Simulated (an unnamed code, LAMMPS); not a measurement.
# A vacancy of O at several sites of glassy 41CaO-59Al2O3 (mol %) (109 atoms)

At which site of glassy 41CaO-59Al2O3 (mol %) (109 atoms) does a vacancy of O cost least, and what about the site decides it?

Method: Kohn-Sham DFT, PBE, PAW (set soft_2), plane waves, in the unnamed code.

### 1. Starting point

The cell holds 109 atoms: 12 Ca, 34 Al and 63 O. Cell: a = 10.766 Å, b = 10.766 Å, c = 10.766 Å, α = 90.0°, β = 90.0°, γ = 90.0°. 109 atoms (12 Ca, 34 Al, 63 O) placed at random at 3.15 g/cm³, melted at 4000 K for 10 ps at fixed volume with the Morse and Coulomb pair potential with partial charges (Pedone, Malavasi, Menziani, Cormack and Segre, J. Phys. Chem. B 110, 11780 (2006)). Quenched from 4000 K to 300 K at 10 K/ps and fixed volume, held 10 ps at zero pressure.

Limits known from the start: The quench rate of 10 K/ps far exceeds what a furnace or splat quench reaches, so expect more defects and frozen-in strain than in a real sample. The network of bonds at the start is that of the classical potential that made the cell, and needn't be the one that DFT or experiment would give. The Brillouin zone is sampled at Γ only, in a cell whose shortest periodic width is 11 Å.

### 2. Single point at the start

The forces at the start show how far the geometry lies from a minimum of this functional.

Contents of input.yaml:

```yaml
crystal:
  lattice:
    - [10.76636, 0.0, 0.0]
    - [0.0, 10.76636, 0.0]
    - [0.0, 0.0, 10.76636]
  atoms:
    - { symbol: Ca, position: [0.50477, 0.49776, 0.85051] }
    - { symbol: Ca, position: [0.76184, 0.98473, 0.00222] }
    - { symbol: Ca, position: [0.40727, 0.41652, 0.55046] }
    - { symbol: Ca, position: [0.66234, 0.2456, 0.78764] }
    - { symbol: Ca, position: [0.22839, 0.80821, 0.48657] }
    - { symbol: Ca, position: [0.84884, 0.74291, 0.51077] }
    - { symbol: Ca, position: [0.4338, 0.8481, 0.22693] }
    - { symbol: Ca, position: [0.59314, 0.72004, 0.0336] }
    - { symbol: Ca, position: [0.03237, 0.80307, 0.70446] }
    - { symbol: Ca, position: [0.4441, 0.01594, 0.50658] }
    - { symbol: Ca, position: [0.3696, 0.84497, 0.76945] }
    - { symbol: Ca, position: [0.05655, 0.28447, 0.54111] }
    - { symbol: Al, position: [0.45978, 0.1168, 0.21727] }
    - { symbol: Al, position: [0.18735, 0.02432, 0.22649] }
    - { symbol: Al, position: [0.45452, 0.07985, 0.92546] }
    - { symbol: Al, position: [0.20549, 0.5501, 0.71029] }
    - { symbol: Al, position: [0.60348, 0.21991, 0.40374] }
    - { symbol: Al, position: [0.17176, 0.70024, 0.21517] }
    - { symbol: Al, position: [0.79583, 0.50363, 0.06538] }
    - { symbol: Al, position: [0.88735, 0.3421, 0.913] }
    - { symbol: Al, position: [0.03589, 0.5785, 0.95484] }
    - { symbol: Al, position: [0.07863, 0.55272, 0.45588] }
    - { symbol: Al, position: [0.92926, 0.77854, 0.12739] }
    - { symbol: Al, position: [0.3677, 0.53691, 0.18299] }
    - { symbol: Al, position: [0.34205, 0.29907, 0.32867] }
    - { symbol: Al, position: [0.83691, 0.41964, 0.36531] }
    - { symbol: Al, position: [0.9749, 0.93069, 0.37168] }
    - { symbol: Al, position: [0.36584, 0.32133, 0.0297] }
    - { symbol: Al, position: [0.28257, 0.68888, 0.96969] }
    - { symbol: Al, position: [0.09541, 0.38248, 0.23811] }
    - { symbol: Al, position: [0.19511, 0.34952, 0.8199] }
    - { symbol: Al, position: [0.5492, 0.75113, 0.50679] }
    - { symbol: Al, position: [0.69248, 0.48108, 0.57066] }
    - { symbol: Al, position: [0.69679, 0.95117, 0.31399] }
    - { symbol: Al, position: [0.92218, 0.49602, 0.67857] }
    - { symbol: Al, position: [0.77211, 0.66412, 0.82172] }
    - { symbol: Al, position: [0.94195, 0.11289, 0.78422] }
    - { symbol: Al, position: [0.71526, 0.2651, 0.14375] }
    - { symbol: Al, position: [0.81116, 0.06138, 0.5561] }
    - { symbol: Al, position: [0.66002, 0.91151, 0.73844] }
    - { symbol: Al, position: [0.5884, 0.51919, 0.35162] }
    - { symbol: Al, position: [0.92724, 0.1727, 0.25737] }
    - { symbol: Al, position: [0.09859, 0.20848, 0.0279] }
    - { symbol: Al, position: [0.7266, 0.70243, 0.26943] }
    - { symbol: Al, position: [0.10364, 0.94219, 0.96501] }
    - { symbol: Al, position: [0.21219, 0.06292, 0.72851] }
    - { symbol: O, position: [0.59067, 0.23253, 0.23304] }
    - { symbol: O, position: [0.00247, 0.61168, 0.5888] }
    - { symbol: O, position: [0.42306, 0.79842, 0.42769] }
    - { symbol: O, position: [0.31549, 0.43232, 0.76111] }
    - { symbol: O, position: [0.17415, 0.86308, 0.23901] }
    - { symbol: O, position: [0.56213, 0.02954, 0.3302] }
    - { symbol: O, position: [0.76011, 0.60413, 0.66942] }
    - { symbol: O, position: [0.6511, 0.3811, 0.42426] }
    - { symbol: O, position: [0.44131, 0.23684, 0.43502] }
    - { symbol: O, position: [0.96002, 0.89644, 0.02971] }
    - { symbol: O, position: [0.7989, 0.07673, 0.81895] }
    - { symbol: O, position: [0.21179, 0.46855, 0.18105] }
    - { symbol: O, position: [0.06044, 0.99862, 0.80856] }
    - { symbol: O, position: [0.99478, 0.47118, 0.33197] }
    - { symbol: O, position: [0.41184, 0.45584, 0.31929] }
    - { symbol: O, position: [0.57359, 0.62857, 0.24016] }
    - { symbol: O, position: [0.80492, 0.65414, 0.12962] }
    - { symbol: O, position: [0.15058, 0.06434, 0.07118] }
    - { symbol: O, position: [0.84351, 0.3771, 0.76996] }
    - { symbol: O, position: [0.15598, 0.6549, 0.36865] }
    - { symbol: O, position: [0.94374, 0.4644, 0.00115] }
    - { symbol: O, position: [0.06226, 0.67468, 0.09197] }
    - { symbol: O, position: [0.78219, 0.91556, 0.62768] }
    - { symbol: O, position: [0.3589, 0.2427, 0.17158] }
    - { symbol: O, position: [0.47956, 0.01913, 0.08081] }
    - { symbol: O, position: [0.56039, 0.59445, 0.5] }
    - { symbol: O, position: [0.71195, 0.56083, 0.93412] }
    - { symbol: O, position: [0.02451, 0.26824, 0.16042] }
    - { symbol: O, position: [0.31591, 0.04552, 0.85951] }
    - { symbol: O, position: [0.55044, 0.83407, 0.64808] }
    - { symbol: O, position: [0.71696, 0.80243, 0.85784] }
    - { symbol: O, position: [0.17872, 0.21803, 0.71844] }
    [... 25 atom lines left out ...]
    - { symbol: O, position: [0.32324, 0.68374, 0.13784] }
    - { symbol: O, position: [0.21259, 0.30333, 0.96968] }
    - { symbol: O, position: [0.01816, 0.86897, 0.50813] }
    - { symbol: O, position: [0.92884, 0.13704, 0.62341] }
    - { symbol: O, position: [0.19454, 0.47604, 0.53962] }
    - { symbol: O, position: [0.67811, 0.80952, 0.40474] }
kpoints:
  mp_grid: { grid: [1, 1, 1] }
hamiltonian:
  xc: pbe
scf:
  occupations: { method: fermi_dirac, width: 0.025 }
output:
  forces: true
```

Started as:

```bash
$ dft run input.yaml --threads 4 --pin off --max-ram 8192MiB --backend cpu --events-out ev --progress --plain --runs-dir out
```

Numbers of over 12 decimals in the logs are rounded to 6 here.

The log of the run:

```text
Engine: dft, aarch64-unknown-linux-gnu
Pseudopotentials: kind: paw
Pseudopotential: Ca, paw, valence charge 10, recommended cutoff 420 eV (normal), Ca.paw
Pseudopotential: Al, paw, valence charge 3, recommended cutoff 420 eV (normal), Al.paw
Pseudopotential: O, paw, valence charge 6, recommended cutoff 420 eV (normal), O.paw
[... 5 lines on functional and potentials left out ...]
Crystal: 109 atoms, lattice volume = 1247.977 Å³
Basis set: ecut = 420 eV, 24303 PW (Γ), exchange–correlation on 144×144×144 points (8 copies of the dense FFT grid, shifted against one another)
Bands: 409, of which v1, the nominal top of the filled ones, is band 300 counted from 1 (299 counted from 0)
Symmetry: 1 space group operations
Space group: P1 (ITA 1), of the structure as read, at distance tolerance 1.1e-4 Å
k-points: 1
[... 7 lines on functional and potentials left out ...]
Initial density: superposition of atomic densities (neutral atoms: chi_scale 0, normalization atom), corrected by the library's trained network
Initial wavefunctions: pseudopotential atomic-orbital guess
Functional: x = pbe(κ = 0.804, μ = 0.219515), c = pbe(β = 0.066725)
SCF iter   1: F=—  HF=-75976.914508 eV  |F-HF|=—  |Δ(HF+E_count)|=         —  Δρ=2.37e-3  dr2=1.25e-1  ethr=1.77e-3  ⟨swp⟩=6.0  Hψ=1776  notcnv=0  defer=96
preconditioner: auto → Resta (q_TF=auto, 2.415 Å⁻¹)  ε∞=3.6  [insulator: Δε(μ)=3.661 eV  Ē_g=15.536 eV  σ=0.025 eV  W_gap=1.00  n_scr=304 (ndim 8)  ℏωp=25.2 eV  f_vac=0.034  D(μ)=0.00/eV (n_scr^D=0)  ε∞_Penn≈3.6]
SCF iter   2: F=—  HF=-75976.890927 eV  |F-HF|=—  |Δ(HF+E_count)|=   2.36e-2  Δρ=1.25e-3  dr2=2.79e-2  ethr=2.08e-5  ⟨swp⟩=2.0  Hψ=612  notcnv=0  defer=102
SCF iter   3: F=—  HF=-75976.891323 eV  |F-HF|=—  |Δ(HF+E_count)|=   3.96e-4  Δρ=5.79e-4  dr2=7.33e-3  ethr=4.65e-6  ⟨swp⟩=2.0  Hψ=512  notcnv=0  defer=40
automatic band count: iteration 3 solves 347 bands in place of 409: the levels show a gap, and the empty bands left out lie too high to hold charge; the band table lists the bands solved (type scf.n_extra_bands for more)
SCF iter   4: F=—  HF=-75976.890804 eV  |F-HF|=—  |Δ(HF+E_count)|=   5.19e-4  Δρ=1.89e-4  dr2=4.73e-4  ethr=1.22e-6  ⟨swp⟩=2.0  Hψ=514  notcnv=0  defer=40
SCF iter   5: F=—  HF=-75976.890852 eV  |F-HF|=—  |Δ(HF+E_count)|=   4.78e-5  Δρ=1.04e-4  dr2=1.13e-4  ethr=7.88e-8  ⟨swp⟩=2.0  Hψ=561  notcnv=0  defer=40
SCF iter   6: F=—  HF=-75976.890874 eV  |F-HF|=—  |Δ(HF+E_count)|=   2.24e-5  Δρ=2.78e-5  dr2=8.97e-6  ethr=1.89e-8  ⟨swp⟩=2.0  Hψ=561  notcnv=0  defer=40
SCF iter   7: F=—  HF=-75976.892880 eV  |F-HF|=—  |Δ(HF+E_count)|=   2.01e-3  Δρ=1.43e-5  dr2=2.01e-6  ethr=1.50e-9  ⟨swp⟩=2.0  Hψ=646  notcnv=0  defer=40
SCF iter   8: F=—  HF=-75976.892881 eV  |F-HF|=—  |Δ(HF+E_count)|=   1.15e-6  Δρ=6.59e-6  dr2=4.81e-7  ethr=3.35e-10  ⟨swp⟩=2.0  Hψ=570  notcnv=0  defer=40
SCF iter   9: F=-75976.892882 eV  HF=-75976.892882 eV  |F-HF|=6.42e-9  |Δ(HF+E_count)|=   1.87e-7  Δρ=2.46e-6  dr2=5.96e-8  ethr=1.67e-11  ⟨swp⟩=2.0  Hψ=1187  notcnv=0
SCF 1 converged in 9 iterations: F = -75976.892882 eV  dr2 = 5.96e-8
  greatest PAW one-centre occupation: 0.995 electrons in one spin orbital (limit 2), on the Ca atom at site 5 (counted from 0), in its partial waves of l = 0
SCF converged after 9 iterations
Free energy (F): -75976.892882 eV
Harris-Foulkes:  -75976.892882 eV  (|F-HF|=6.42e-9)
Internal energy: -75976.892882 eV  (E = F + TS)
E sigma→0 (E₀):  -75976.892882 eV
Fermi energy:    8.092125 eV
--- Per-component energies (eV) ---
  E_band       = -1897.211593
  E_kinetic    = 15509.199724
  E_local      = -33559.884723  (includes V_loc(G=0)·N_el)
  E_nonlocal   = 4136.348549
  E_hartree    = 12168.649326
  E_xc         = -7755.889739
  E_vxc        = -9113.335283  (∫ρ·V_xc dr)
  E_paw        = -36203.547550  (= ΣΔE_a)
  E_vpaw       = -3206.987152  (= ΣTr[D̂ρ^β])
  E_aug_tail   = 0.158670  (compensation charges beyond the density's cutoff)
  E_ewald      = -30271.927139
  E_smearing   = -0.000000  (= −TS)
  E_closure    = 0.000000  (closes the sum)
  Σ components = -75976.892882   (vs F -75976.892882, Δ=0.00e0)
--- Forces (eV/Å), atoms counted from 1 ---
  atom   1  Ca    -0.17048676    -0.24953965    -0.04927903
  atom   2  Ca     0.08468403     0.58530548    -0.03913987
  atom   3  Ca    -0.09396097     0.60052778     0.88859833
  atom   4  Ca    -0.00422726    -0.47585988    -0.47248686
  atom   5  Ca    -0.53557997    -0.25383453     0.08983895
  atom   6  Ca    -0.58603103    -0.47698986    -0.12346675
  atom   7  Ca    -0.32613824     0.81703255     0.78325265
  atom   8  Ca     0.70606897    -0.38410652    -0.48989566
  atom   9  Ca     0.38782552    -0.46615938     0.59824886
  atom  10  Ca     0.26715540     0.37470791    -0.12385460
  atom  11  Ca     0.04883485     0.06368681     0.21089522
  atom  12  Ca     0.17631009    -0.13248806    -0.39030999
  atom  13  Al     1.62640752    -0.43675468    -1.76594021
  atom  14  Al    -0.50328460    -0.72831296    -0.21564584
[...]
atom 108  O      0.87001249    -0.56842970     1.21070872
  atom 109  O     -0.75584632    -0.66085374     0.00696276
  max |Σ_I F_I| component: 3.83e-4 eV/Å
```

Run time: 15 s. Hardware: 4 threads of Arm Neoverse V1, shared host; peak memory 1.6 GiB; 57 s of CPU time.

The r.m.s. force at the start is 1.1 eV/Å.

### 3. Relaxation

With the cell held, the atoms are moved downhill towards a nearby minimum.

Contents of input.yaml:

```yaml
crystal:
  lattice:
    - [10.76636, 0.0, 0.0]
    - [0.0, 10.76636, 0.0]
    - [0.0, 0.0, 10.76636]
  atoms:
    [... the 109 atom lines of step 2 ...]
kpoints:
  mp_grid: { grid: [1, 1, 1] }
hamiltonian:
  xc: pbe
scf:
  occupations: { method: fermi_dirac, width: 0.025 }
output:
  forces: true
relax:
  f_tol: 0.05
  max_steps: 120
```

The log of the run:

```text
[...]
Crystal: 109 atoms, lattice volume = 1247.977 Å³
Basis set: ecut = 420 eV, 24303 PW (Γ), exchange–correlation on 144×144×144 points (8 copies of the dense FFT grid, shifted against one another)
Bands: 409, of which v1, the nominal top of the filled ones, is band 300 counted from 1 (299 counted from 0)
Symmetry: 1 space group operations
[...]
k-points: 1
[...]
SCF iter   1: F=—  HF=-75976.914507 eV  |F-HF|=—  |Δ(HF+E_count)|=         —  Δρ=2.37e-3  dr2=1.25e-1  ethr=1.77e-3  ⟨swp⟩=6.0  Hψ=1776  notcnv=0  defer=96
[...]
SCF iter   5: F=—  HF=-75976.892866 eV  |F-HF|=—  |Δ(HF+E_count)|=   5.22e-5  Δρ=1.04e-4  dr2=1.12e-4  ethr=7.85e-8  ⟨swp⟩=2.0  Hψ=561  notcnv=0  defer=102
SCF iter   6: F=-75976.892878 eV  HF=-75976.892876 eV  |F-HF|=1.70e-6  |Δ(HF+E_count)|=   1.00e-5  Δρ=2.78e-5  dr2=8.94e-6  ethr=1.04e-8  ⟨swp⟩=2.0  Hψ=1262  notcnv=0
SCF 1 converged in 6 iterations: F = -75976.892878 eV  dr2 = 8.94e-6
[...]
relax step   1: F+E_penalty+E_count = -75976.89287802 eV  Δ(F+E_penalty+E_count) = +0.000e0 eV  max|allowed force component| = 4.168e0 eV/Å  Δτ_max = 0.0000 Å  (6 SCF iters, dr2 threshold 6.25e-5 eV, accepted)
[...]
relax step   2: F+E_penalty+E_count = -75981.88012957 eV  Δ(F+E_penalty+E_count) = -4.987e0 eV  max|allowed force component| = 2.547e0 eV/Å  Δτ_max = 0.1997 Å  (7 SCF iters, dr2 threshold 1.00e-4 eV, accepted)
[...]
relax step   3: F+E_penalty+E_count = -75984.26689361 eV  Δ(F+E_penalty+E_count) = -2.387e0 eV  max|allowed force component| = 3.358e-1 eV/Å  Δτ_max = 0.2000 Å  (7 SCF iters, dr2 threshold 1.00e-4 eV, accepted)
relax step   4: F+E_penalty+E_count = -75984.44096421 eV  Δ(F+E_penalty+E_count) = -1.741e-1 eV  max|allowed force component| = 3.176e-1 eV/Å  Δτ_max = 0.2000 Å  (7 SCF iters, dr2 threshold 7.05e-6 eV, accepted)
relax step   5: F+E_penalty+E_count = -75984.64963584 eV  Δ(F+E_penalty+E_count) = -2.087e-1 eV  max|allowed force component| = 2.034e-1 eV/Å  Δτ_max = 0.2000 Å  (7 SCF iters, dr2 threshold 6.31e-6 eV, accepted)
relax step   6: F+E_penalty+E_count = -75984.74948411 eV  Δ(F+E_penalty+E_count) = -9.985e-2 eV  max|allowed force component| = 1.150e-1 eV/Å  Δτ_max = 0.2000 Å  (7 SCF iters, dr2 threshold 1.70e-5 eV, accepted)
relax step   7: F+E_penalty+E_count = -75984.77024446 eV  Δ(F+E_penalty+E_count) = -2.076e-2 eV  max|allowed force component| = 1.200e-1 eV/Å  Δτ_max = 0.0319 Å  (6 SCF iters, dr2 threshold 4.22e-6 eV, accepted)
relax step   8: F+E_penalty+E_count = -75984.82153678 eV  Δ(F+E_penalty+E_count) = -5.129e-2 eV  max|allowed force component| = 1.087e-1 eV/Å  Δτ_max = 0.2000 Å  (7 SCF iters, dr2 threshold 4.60e-6 eV, accepted)
relax step   9: F+E_penalty+E_count = -75984.82048423 eV  Δ(F+E_penalty+E_count) = +1.053e-3 eV  max|allowed force component| = 1.837e-1 eV/Å  Δτ_max = 0.0873 Å  (6 SCF iters, dr2 threshold 9.70e-6 eV, rejected (line search))
[...]
relax step  10: F+E_penalty+E_count = -75984.83759349 eV  Δ(F+E_penalty+E_count) = -1.606e-2 eV  max|allowed force component| = 2.772e-2 eV/Å  Δτ_max = 0.0436 Å  (9 SCF iters, accepted)
SCF converged after 9 iterations
Free energy (F): -75984.837593 eV
[...]
Internal energy: -75984.837593 eV  (E = F + TS)
E sigma→0 (E₀):  -75984.837593 eV
Fermi energy:    7.997521 eV
[...]
Σ components = -75984.837593   (vs F -75984.837593, Δ=0.00e0)
--- Forces (eV/Å), atoms counted from 1 ---
  atom   1  Ca     0.00423949     0.00031537     0.01009748
  atom   2  Ca     0.00854032     0.00367906     0.00806904
  atom   3  Ca     0.00339308    -0.01068580    -0.00175697
  atom   4  Ca     0.00182973     0.01384252    -0.00050810
[...]
atom 109  O     -0.00373960     0.00965823     0.00551134
  max |Σ_I F_I| component: 2.71e-4 eV/Å
--- Relaxed structure (10 steps of the walk, 9 accepted, 0 SCFs on fresh bases) ---
  F+E_penalty+E_count = -75984.83759349 eV   max|allowed force component| = 2.772e-2 eV/Å
  atoms:
    - { symbol: Ca, position: [0.503113, 0.486872, 0.852043] }
    - { symbol: Ca, position: [0.752204, 0.988941, 0.015264] }
    - { symbol: Ca, position: [0.397290, 0.416369, 0.561787] }
    - { symbol: Ca, position: [0.659437, 0.230585, 0.752655] }
[...]
- { symbol: O, position: [0.666469, 0.802664, 0.404872] }
```

Wall time 2 min (4 threads); peak memory 1.6 GiB.

The relaxation converged after 10 steps, 7.94 eV below its start, with a largest force component of 0.028 eV/Å.

(Continued in part 2 of 3.)

[Logs are printed without paths, hosts, clocks, repeated set-up lines and the standing remarks that a program may print on its own settings, such as how far it seeks lower states.]

[Hosts, paths, dates, database ids (printed as entryN), source tags and the programs' standing remarks are cut or masked in the printed files.]
